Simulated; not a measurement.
# The hydrogen on a lattice site H_S in Al2ZnS4 (Fd-3m) at charge +1

One charge state (+1) of a hydrogen on a lattice site in Al2ZnS4 (Fd-3m), run in a cell of 56 host atoms with 1 S taken out and 1 H put in.

Method: plane-wave PAW DFT, PBEsol; relaxation and single points of a defect supercell at fixed charge in a uniform background.

### 1. Starting point

The cell holds 56 atoms: 16 Al, 8 Zn, 31 S and 1 H. Cell: a = 9.974 Å, b = 9.974 Å, c = 9.974 Å, α = 90.0°, β = 90.0°, γ = 90.0°. It derives from Al2ZnS4 (space group Fd-3m). Nearest the centre at fractional (0.384, 0.616, 0.616): H26 at 0.00 Å, Zn18 at 2.32 Å, Al12 at 2.41 Å, Al1 at 2.41 Å, Al6 at 2.41 Å, S56 at 3.27 Å, S51 at 3.27 Å, S33 at 3.27 Å. The cell carries charge +1.

The host's dielectric constants go in as inputs: 6.54 for the electrons alone, 11.03 with the ions, from a response run on this crystal (DFPT, PBEsol) at that run's own cell.

The cell's shortest repeat is 10.0 Å.

### 2. Relaxation, PBEsol

Random displacements of about 0.05 Å break the site symmetry at the start, so that the relaxation can reach a distorted minimum if there is one. Forces are taken at the zone centre alone. The cell holds 1 electron fewer than the neutral one, with a uniform background that keeps it neutral on the whole.

File qp1.relax_smeared/input.yaml:

```yaml
crystal:
  lattice:
    - [9.97351626, 0.0, 0.0]
    - [0.0, 9.97351626, 0.0]
    - [0.0, 0.0, 9.97351626]
  atoms:
    - { symbol: Al, position: [0.375, 0.375, 0.625] }
    - { symbol: Al, position: [0.375, 0.875, 0.125] }
    - { symbol: Al, position: [0.875, 0.375, 0.125] }
    - { symbol: Al, position: [0.875, 0.875, 0.625] }
    - { symbol: Al, position: [0.375, 0.125, 0.875] }
    - { symbol: Al, position: [0.375, 0.625, 0.375] }
    - { symbol: Al, position: [0.875, 0.125, 0.375] }
    - { symbol: Al, position: [0.875, 0.625, 0.875] }
    - { symbol: Al, position: [0.125, 0.125, 0.625] }
    - { symbol: Al, position: [0.125, 0.625, 0.125] }
    - { symbol: Al, position: [0.625, 0.125, 0.125] }
    - { symbol: Al, position: [0.625, 0.625, 0.625] }
    - { symbol: Al, position: [0.125, 0.375, 0.875] }
    - { symbol: Al, position: [0.125, 0.875, 0.375] }
    - { symbol: Al, position: [0.625, 0.375, 0.375] }
    - { symbol: Al, position: [0.625, 0.875, 0.875] }
    - { symbol: Zn, position: [0.25, 0.25, 0.25] }
    - { symbol: Zn, position: [0.25, 0.75, 0.75] }
    - { symbol: Zn, position: [0.75, 0.25, 0.75] }
    - { symbol: Zn, position: [0.75, 0.75, 0.25] }
    - { symbol: Zn, position: [0.0, 0.0, 0.0] }
    - { symbol: Zn, position: [0.0, 0.5, 0.5] }
    - { symbol: Zn, position: [0.5, 0.0, 0.5] }
    - { symbol: Zn, position: [0.5, 0.5, 0.0] }
    - { symbol: S, position: [0.38407402, 0.11592598, 0.11592598] }
    - { symbol: S, position: [0.38407402, 0.61592598, 0.61592598] }
    - { symbol: S, position: [0.88407402, 0.11592598, 0.61592598] }
    - { symbol: S, position: [0.88407402, 0.61592598, 0.11592598] }
    - { symbol: S, position: [0.36592598, 0.36592598, 0.86592598] }
    - { symbol: S, position: [0.36592598, 0.86592598, 0.36592598] }
    - { symbol: S, position: [0.86592598, 0.36592598, 0.36592598] }
    - { symbol: S, position: [0.86592598, 0.86592598, 0.86592598] }
    - { symbol: S, position: [0.38407402, 0.38407402, 0.38407402] }
    - { symbol: S, position: [0.38407402, 0.88407402, 0.88407402] }
    - { symbol: S, position: [0.88407402, 0.38407402, 0.88407402] }
    - { symbol: S, position: [0.88407402, 0.88407402, 0.38407402] }
    - { symbol: S, position: [0.36592598, 0.13407402, 0.63407402] }
    - { symbol: S, position: [0.36592598, 0.63407402, 0.13407402] }
    - { symbol: S, position: [0.86592598, 0.13407402, 0.13407402] }
    - { symbol: S, position: [0.86592598, 0.63407402, 0.63407402] }
    - { symbol: S, position: [0.13407402, 0.36592598, 0.63407402] }
    - { symbol: S, position: [0.13407402, 0.86592598, 0.13407402] }
    - { symbol: S, position: [0.63407402, 0.36592598, 0.13407402] }
    - { symbol: S, position: [0.63407402, 0.86592598, 0.63407402] }
    - { symbol: S, position: [0.13407402, 0.13407402, 0.86592598] }
    - { symbol: S, position: [0.13407402, 0.63407402, 0.36592598] }
    - { symbol: S, position: [0.63407402, 0.13407402, 0.36592598] }
    - { symbol: S, position: [0.63407402, 0.63407402, 0.86592598] }
    - { symbol: S, position: [0.11592598, 0.38407402, 0.11592598] }
    - { symbol: S, position: [0.11592598, 0.88407402, 0.61592598] }
    - { symbol: S, position: [0.61592598, 0.38407402, 0.61592598] }
    - { symbol: S, position: [0.61592598, 0.88407402, 0.11592598] }
    - { symbol: S, position: [0.11592598, 0.11592598, 0.38407402] }
    - { symbol: S, position: [0.11592598, 0.61592598, 0.88407402] }
    - { symbol: S, position: [0.61592598, 0.11592598, 0.88407402] }
    - { symbol: S, position: [0.61592598, 0.61592598, 0.38407402] }
  supercell: [1, 1, 1]
  defects: [{ substitution: { at: 25, symbol: H } }]
total_charge: 1
basis:
  ecutwfc: 420
  xc_grid: 2
hamiltonian:
  xc: pbesol
  pseudopotentials: { kind: paw, paw: { folder: soft_1 }, xc_functional: pbe }
kpoints:
  mp_grid: { grid: [1, 1, 1] }
scf:
  occupations: { method: fermi_dirac, width: 0.01 }
  max_iter: 100
output:
  forces: true
  charged_corrections: { epsilon: 6.54, static_epsilon: 11.03 }
relax:
  f_tol: 0.01
  max_steps: 80
  random_displacement: { amplitude: 0.05, seed: 3456 }
checkpoint:
  write: "../qp1.relax_smeared.run"
  compress: false
  write_wavefunctions: true
  write_every: 100000
```

Command:

```console
$ dft run input.yaml --threads 4 --pin off --max-ram 7536MiB --backend cpu --events-out ev --progress --plain --runs-dir out
```

Numbers of over 12 decimals in the logs are rounded to 6 here.

The log of the run:

```text
[... repeated set-up lines and file paths are left out, and long positions are rounded to six places ...]
Engine: dft, aarch64-unknown-linux-gnu
Pseudopotentials: kind: paw
Pseudopotential: Al, paw, valence charge 3, recommended cutoff 420 eV (normal), soft_1/Al.paw
Pseudopotential: Zn, paw, valence charge 12, recommended cutoff 420 eV (normal), soft_1/Zn.paw
Pseudopotential: S, paw, valence charge 6, recommended cutoff 420 eV (normal), soft_1/S.paw
Pseudopotential: H, paw, valence charge 1, recommended cutoff 420 eV (normal), soft_1/H.paw
Functional definition: PBEsol
  exchange = pbesol_x
  correlation = pbesol_c
Crystal: 56 atoms, lattice volume = 992.076 Å³
Basis set: ecut = 420 eV, 19381 PW (Γ), exchange–correlation on 144×144×144 points (8 copies of the dense FFT grid, shifted against one another)
Bands: 221, of which v1, the nominal top of the filled ones, is band 165 counted from 1 (164 counted from 0)
Symmetry: 1 space group operations
k-points: 1
Non-local potential: Al, projectors of the file, l = 0: 2, l = 1: 2, l = 2: 1
Non-local potential: Zn, projectors of the file, l = 0: 2, l = 1: 2, l = 2: 3, l = 3: 1
Non-local potential: S, projectors of the file, l = 0: 2, l = 1: 2, l = 2: 1
Non-local potential: H, projectors of the file, l = 0: 2, l = 1: 1
PAW form: soft (Blöchl's): semilocal exchange-correlation on the pseudo side does not see the compensation charge
PAW frozen core: Al, regenerated for the run's functional, and the local potential with it (the file was generated under x = pbe(κ = 0.804, μ = 0.219515), c = pbe(β = 0.066725))
PAW frozen core: Zn, regenerated for the run's functional, and the local potential with it (the file was generated under x = pbe(κ = 0.804, μ = 0.219515), c = pbe(β = 0.066725))
PAW frozen core: S, regenerated for the run's functional, and the local potential with it (the file was generated under x = pbe(κ = 0.804, μ = 0.219515), c = pbe(β = 0.066725))
PAW one-centre angular grid: Al, 110 points (default); XC on 64 Gauss nodes
PAW one-centre angular grid: Zn, 590 points (default); XC on 64 Gauss nodes
PAW one-centre angular grid: S, 110 points (default); XC on 64 Gauss nodes
PAW one-centre angular grid: H, 110 points (default); XC on 64 Gauss nodes
Initial density: superposition of atomic densities (chi_scale 0.1, normalization cell), built separately for each of the 2 bonded fragments (scf.initial_density.interfragment_charge_transfer: auto; true builds it for the cell as a whole; [...]
Initial wavefunctions: pseudopotential atomic-orbital guess
Functional: x = pbesol(κ = 0.804, μ = 0.123457), c = pbesol(β = 0.046)
SCF iter   1: F=—  HF=-62156.404783 eV  |F-HF|=—  |Δ(HF+E_count)|=         —  Δρ=5.57e-2  dr2=2.22e1  ethr=3.10e-3  ⟨swp⟩=10.0  Hψ=1297  notcnv=0  defer=35
preconditioner: auto → Resta (q_TF=auto, 2.271 Å⁻¹)  ε∞=4.7  [insulator: Δε(μ)=2.622 eV  Ē_g=11.153 eV  σ=0.010 eV  W_gap=1.00  n_scr=178 (ndim 8)  ℏωp=21.4 eV  f_vac=0.000  D(μ)=0.00/eV (n_scr^D=0)  ε∞_Penn≈4.7]
SCF iter   2: F=—  HF=-62150.566084 eV  |F-HF|=—  |Δ(HF+E_count)|=    5.84e0  Δρ=2.03e-2  dr2=3.71e0  ethr=3.10e-3  ⟨swp⟩=3.0  Hψ=400  notcnv=0  defer=47
SCF iter   3: F=—  HF=-62149.473253 eV  |F-HF|=—  |Δ(HF+E_count)|=    1.09e0  Δρ=1.25e-2  dr2=1.18e0  ethr=1.12e-3  ⟨swp⟩=2.0  Hψ=398  notcnv=0  defer=47
SCF iter   4: F=—  HF=-62149.223086 eV  |F-HF|=—  |Δ(HF+E_count)|=   2.50e-1  Δρ=4.98e-3  dr2=1.31e-1  ethr=3.56e-4  ⟨swp⟩=2.0  Hψ=317  notcnv=0  defer=47
SCF iter   5: F=—  HF=-62149.236993 eV  |F-HF|=—  |Δ(HF+E_count)|=   1.39e-2  Δρ=9.39e-4  dr2=7.11e-3  ethr=3.98e-5  ⟨swp⟩=2.0  Hψ=398  notcnv=0  defer=47
SCF iter   6: F=—  HF=-62149.237888 eV  |F-HF|=—  |Δ(HF+E_count)|=   8.96e-4  Δρ=7.03e-4  dr2=2.79e-3  ethr=2.15e-6  ⟨swp⟩=2.0  Hψ=316  notcnv=0  defer=47
SCF iter   7: F=—  HF=-62149.237386 eV  |F-HF|=—  |Δ(HF+E_count)|=   5.02e-4  Δρ=2.78e-4  dr2=6.02e-4  ethr=8.47e-7  ⟨swp⟩=2.0  Hψ=316  notcnv=0  defer=47
SCF iter   8: F=—  HF=-62149.239017 eV  |F-HF|=—  |Δ(HF+E_count)|=   1.63e-3  Δρ=9.20e-5  dr2=6.22e-5  ethr=1.82e-7  ⟨swp⟩=2.0  Hψ=291  notcnv=0  defer=47
SCF iter   9: F=—  HF=-62149.239049 eV  |F-HF|=—  |Δ(HF+E_count)|=   3.23e-5  Δρ=5.57e-5  dr2=1.57e-5  ethr=1.89e-8  ⟨swp⟩=2.0  Hψ=308  notcnv=0  defer=47
SCF iter  10: F=—  HF=-62149.239050 eV  |F-HF|=—  |Δ(HF+E_count)|=   8.79e-7  Δρ=2.78e-5  dr2=4.02e-6  ethr=4.76e-9  ⟨swp⟩=2.0  Hψ=308  notcnv=0  defer=47
SCF iter  11: F=-62149.239049 eV  HF=-62149.239049 eV  |F-HF|=7.69e-8  |Δ(HF+E_count)|=   1.22e-6  Δρ=3.50e-6  dr2=1.00e-7  ethr=7.58e-10  ⟨swp⟩=5.0  Hψ=752  notcnv=0
SCF 1 converged in 11 iterations: F = -62149.239049 eV  dr2 = 1.00e-7
  greatest PAW one-centre occupation: 0.984 electrons in one spin orbital (limit 2), on the Zn atom at site 17 (counted from 0), in its partial waves of l = 2
relax step   1: F+E_penalty+E_count = -62149.23904863 eV  Δ(F+E_penalty+E_count) = +0.000e0 eV  max|allowed force component| = 9.142e-1 eV/Å  Δτ_max = 0.0000 Å  (11 SCF iters, dr2 threshold 2.50e-6 eV, accepted)
[... the SCF cycles and remarks between the steps are left out from here to the last step ...]
relax step   2: F+E_penalty+E_count = -62149.86790013 eV  Δ(F+E_penalty+E_count) = -6.289e-1 eV  max|allowed force component| = 3.974e-1 eV/Å  Δτ_max = 0.1950 Å  (6 SCF iters, dr2 threshold 5.22e-5 eV, accepted)
relax step   3: F+E_penalty+E_count = -62150.01913541 eV  Δ(F+E_penalty+E_count) = -1.512e-1 eV  max|allowed force component| = 1.857e-1 eV/Å  Δτ_max = 0.1256 Å  (6 SCF iters, dr2 threshold 9.87e-6 eV, accepted)
relax step   4: F+E_penalty+E_count = -62150.06418064 eV  Δ(F+E_penalty+E_count) = -4.505e-2 eV  max|allowed force component| = 1.864e-1 eV/Å  Δτ_max = 0.0546 Å  (5 SCF iters, dr2 threshold 6.52e-6 eV, accepted)
relax step   5: F+E_penalty+E_count = -62150.06939364 eV  Δ(F+E_penalty+E_count) = -5.213e-3 eV  max|allowed force component| = 1.922e-1 eV/Å  Δτ_max = 0.0087 Å  (4 SCF iters, dr2 threshold 7.59e-6 eV, accepted)
relax step   6: F+E_penalty+E_count = -62150.16270979 eV  Δ(F+E_penalty+E_count) = -9.332e-2 eV  max|allowed force component| = 3.136e-1 eV/Å  Δτ_max = 0.1955 Å  (5 SCF iters, dr2 threshold 3.69e-5 eV, accepted)
relax step   7: F+E_penalty+E_count = -62150.26778658 eV  Δ(F+E_penalty+E_count) = -1.051e-1 eV  max|allowed force component| = 2.986e-1 eV/Å  Δτ_max = 0.1949 Å  (5 SCF iters, dr2 threshold 9.83e-5 eV, accepted)
relax step   8: F+E_penalty+E_count = -62150.31681604 eV  Δ(F+E_penalty+E_count) = -4.903e-2 eV  max|allowed force component| = 3.372e-1 eV/Å  Δτ_max = 0.1029 Å  (5 SCF iters, dr2 threshold 8.09e-5 eV, accepted)
relax step   9: F+E_penalty+E_count = -62150.34863808 eV  Δ(F+E_penalty+E_count) = -3.182e-2 eV  max|allowed force component| = 6.407e-2 eV/Å  Δτ_max = 0.0664 Å  (5 SCF iters, dr2 threshold 1.00e-4 eV, accepted)
relax step  10: F+E_penalty+E_count = -62150.35214300 eV  Δ(F+E_penalty+E_count) = -3.505e-3 eV  max|allowed force component| = 6.677e-3 eV/Å  Δτ_max = 0.0252 Å  (6 SCF iters, dr2 threshold 2.57e-7 eV, accepted)
iter 1 solved again at ethr=8.79e-11 eV; its pass at ethr=3.10e-3 eV (dr2=2.90e-7 eV) is discarded
SCF iter   1: F=—  HF=-62150.351372 eV  |F-HF|=—  |Δ(HF+E_count)|=         —  Δρ=5.26e-6  dr2=3.09e-7  ethr=8.79e-11  ⟨swp⟩=2.0  Hψ=736  notcnv=0  defer=47
SCF iter   2: F=—  HF=-62150.352143 eV  |F-HF|=—  |Δ(HF+E_count)|=   7.71e-4  Δρ=3.04e-6  dr2=1.22e-7  ethr=8.79e-11  ⟨swp⟩=3.0  Hψ=436  notcnv=0  defer=47
SCF iter   3: F=-62150.352143 eV  HF=-62150.352143 eV  |F-HF|=6.12e-9  |Δ(HF+E_count)|=   4.43e-9  Δρ=1.76e-6  dr2=5.25e-8  ethr=3.03e-11  ⟨swp⟩=4.0  Hψ=662  notcnv=0
SCF 11 converged in 3 iterations: F = -62150.352143 eV  dr2 = 5.25e-8
relax step  11: F+E_penalty+E_count = -62150.35214309 eV  Δ(F+E_penalty+E_count) = -9.657e-8 eV  max|allowed force component| = 6.682e-3 eV/Å  Δτ_max = 0.0000 Å  (3 SCF iters, accepted)
NSCF: frozen V_eff on 1 k-points
the band table was solved once a step of the walk had ended and its energy, with any forces and stress, was formed, with the checks that follow a solve (1131 applications of the Hamiltonian). They found nothing against the state; [...]
SCF converged after 3 iterations
Free energy (F): -62150.352143 eV
Harris-Foulkes:  -62150.352143 eV  (|F-HF|=6.12e-9)
Internal energy: -62150.352143 eV  (E = F + TS)
E sigma→0 (E₀):  -62150.352143 eV
Fermi energy:    7.220003 eV
--- Per-component energies (eV) ---
  E_band       = 244.631025
  E_kinetic    = 4890.517553
  E_local      = -22279.586566  (includes V_loc(G=0)·N_el)
  E_nonlocal   = 7780.521517
  E_hartree    = 8520.232563
  E_xc         = -3978.806618
  E_vxc        = -3481.118066  (∫ρ·V_xc dr)
  E_paw        = -40542.692097  (= ΣΔE_a)
  E_vpaw       = -3706.169775  (= ΣTr[D̂ρ^β])
  E_aug_tail   = -0.002727  (compensation charges beyond the density's cutoff)
  E_ewald      = -16549.141271
  E_core_change = 8.605502  (= ΣΔE_core)
  E_smearing   = -0.000000  (= −TS)
  E_closure    = 0.000000  (closes the sum)
  E_deformation_potential = 13.178414  (in the stress; not in F)
  Σ components = -62150.352143   (vs F -62150.352143, Δ=0.00e0)
--- Forces (eV/Å), atoms counted from 1 ---
  atom   1  Al     0.00056902    -0.00315488     0.00013236
  atom   2  Al     0.00179752    -0.00178969    -0.00417512
  [... 3 atoms left out ...]
  atom   6  Al    -0.00008440    -0.00064152    -0.00668148
  [... 5 atoms left out ...]
  atom  12  Al     0.00314962     0.00002818    -0.00007741
  [... 5 atoms left out ...]
  atom  18  Zn    -0.00273432     0.00436389     0.00474594
  [... 7 atoms left out ...]
  atom  26  H      0.00135282    -0.00101922     0.00143286
  [... 6 atoms left out ...]
  atom  33  S      0.00005309     0.00250767     0.00127559
  [... 10 atoms left out ...]
  atom  44  S     -0.00077435     0.00109517    -0.00143037
  [... 3 atoms left out ...]
  atom  48  S      0.00025262     0.00062288    -0.00088683
  [... 2 atoms left out ...]
  atom  51  S     -0.00102103     0.00137285    -0.00049708
  [... 4 atoms left out ...]
  atom  56  S     -0.00030197    -0.00109970     0.00069559
  max |Σ_I F_I| component: 5.35e-5 eV/Å
--- Charged-cell corrections in eV (Makov–Payne, q = +1.000 e, ε = 11.030) ---
  F (periodic)     = -62150.352143  (uncorrected; the corrections below are reported, never added to it)
  E_corr1          = +0.185696  (monopole, q²α_M/2εL)
  F Makov-Payne    = -62150.166447  (F + E_corr1; no measured alignment; for a localised charge, not one spread in a band: unchecked)
  no potential alignment in this run, which stands beside a crystal: run the host's input off dft write-host-input, and read the two finished runs by dft place-levels (neither reads a slab, a wire or a sheet, whose cell leaves a vacuum)
--- Band table (eV) ---
  k-point 0: bands = ["-7.8259", "-7.1001", "-7.0999", "-7.0684", [... 213 left out ...] "13.2884", "13.3859", "13.3863", "13.4378"]
--- Relaxed structure (11 steps of the walk, 11 accepted, 0 SCFs on fresh bases) ---
  F+E_penalty+E_count = -62150.35214309 eV   max|allowed force component| = 6.682e-3 eV/Å
  atoms:
    - { symbol: Al, position: [0.373826, 0.355921, 0.625876] }
    - { symbol: Al, position: [0.373714, 0.875927, 0.121692] }
    [... 3 atoms left out ...]
    - { symbol: Al, position: [0.373785, 0.626425, 0.355715] }
    [... 5 atoms left out ...]
    - { symbol: Al, position: [0.644264, 0.626345, 0.625886] }
    [... 5 atoms left out ...]
    - { symbol: Zn, position: [0.266318, 0.733882, 0.733233] }
    [... 7 atoms left out ...]
    - { symbol: H, position: [0.362694, 0.637476, 0.636412] }
    [... 6 atoms left out ...]
    - { symbol: S, position: [0.380703, 0.391117, 0.390652] }
    [... 10 atoms left out ...]
    - { symbol: S, position: [0.633961, 0.863064, 0.634433] }
    [... 3 atoms left out ...]
    - { symbol: S, position: [0.633963, 0.634947, 0.862588] }
    [... 2 atoms left out ...]
    - { symbol: S, position: [0.609077, 0.391111, 0.618959] }
    [... 4 atoms left out ...]
    - { symbol: S, position: [0.609066, 0.619518, 0.390657] }
```

Elapsed: 50 s, on 4 threads of Arm Neoverse V1, shared host; peak memory 1.1 GiB; 3.1 min of CPU time.

The steps of the relaxation:

```csv
step,energy less that of the first step (eV),largest force component (eV/Å)
1,0.0000,0.9142
2,-0.6289,0.3974
3,-0.7801,0.1857
4,-0.8251,0.1864
5,-0.8303,0.1922
6,-0.9237,0.3136
7,-1.0287,0.2986
8,-1.0778,0.3372
9,-1.1096,0.0641
10,-1.1131,0.0067
11,-1.1131,0.0067
```

The atoms that moved most (Å, from the sites as typed, ahead of the random displacement, the mean shift of all atoms taken out):

```csv
atom,dx,dy,dz,length
H26,-0.213,0.213,0.207,0.366
Zn18,0.163,-0.163,-0.164,0.283
Al1,-0.012,-0.192,0.012,0.193
Al12,0.192,0.011,0.012,0.193
Al6,-0.012,0.012,-0.189,0.190
S56,-0.068,0.034,0.069,0.103
S33,-0.034,0.068,0.069,0.102
S51,-0.068,0.068,0.033,0.102
```

The largest force component ends at 0.0067 eV/Å, within the tolerance of 0.01 eV/Å. The energy fell by 1.11 eV, counted from the randomly displaced start.

Neighbours of H26 at the end:

```csv
atom,distance (Å)
Zn18,1.668
Al6,2.804
Al1,2.812
Al12,2.812
S50,3.450
S54,3.453
S34,3.454
S33,3.475
S56,3.475
S51,3.479
S46,3.515
S30,3.515
S44,3.519
S41,3.519
S29,3.522
S48,3.523
```

(Part 1 of 2 ends here.)

[Logs are printed without paths, hosts, clocks, repeated set-up lines and the standing remarks that a program may print on its own settings, such as how far it seeks lower states.]

[Hosts, paths, dates, database ids (printed as entryN), source tags and the programs' standing remarks are cut or masked in the printed files.]

[A defect's name tells the site on which it was built; relaxed atoms can leave that site.]

[For some hosts the program warned that the k-mesh of the response run may be too coarse for force constants and the static dielectric constant; such warnings are not shown here.]
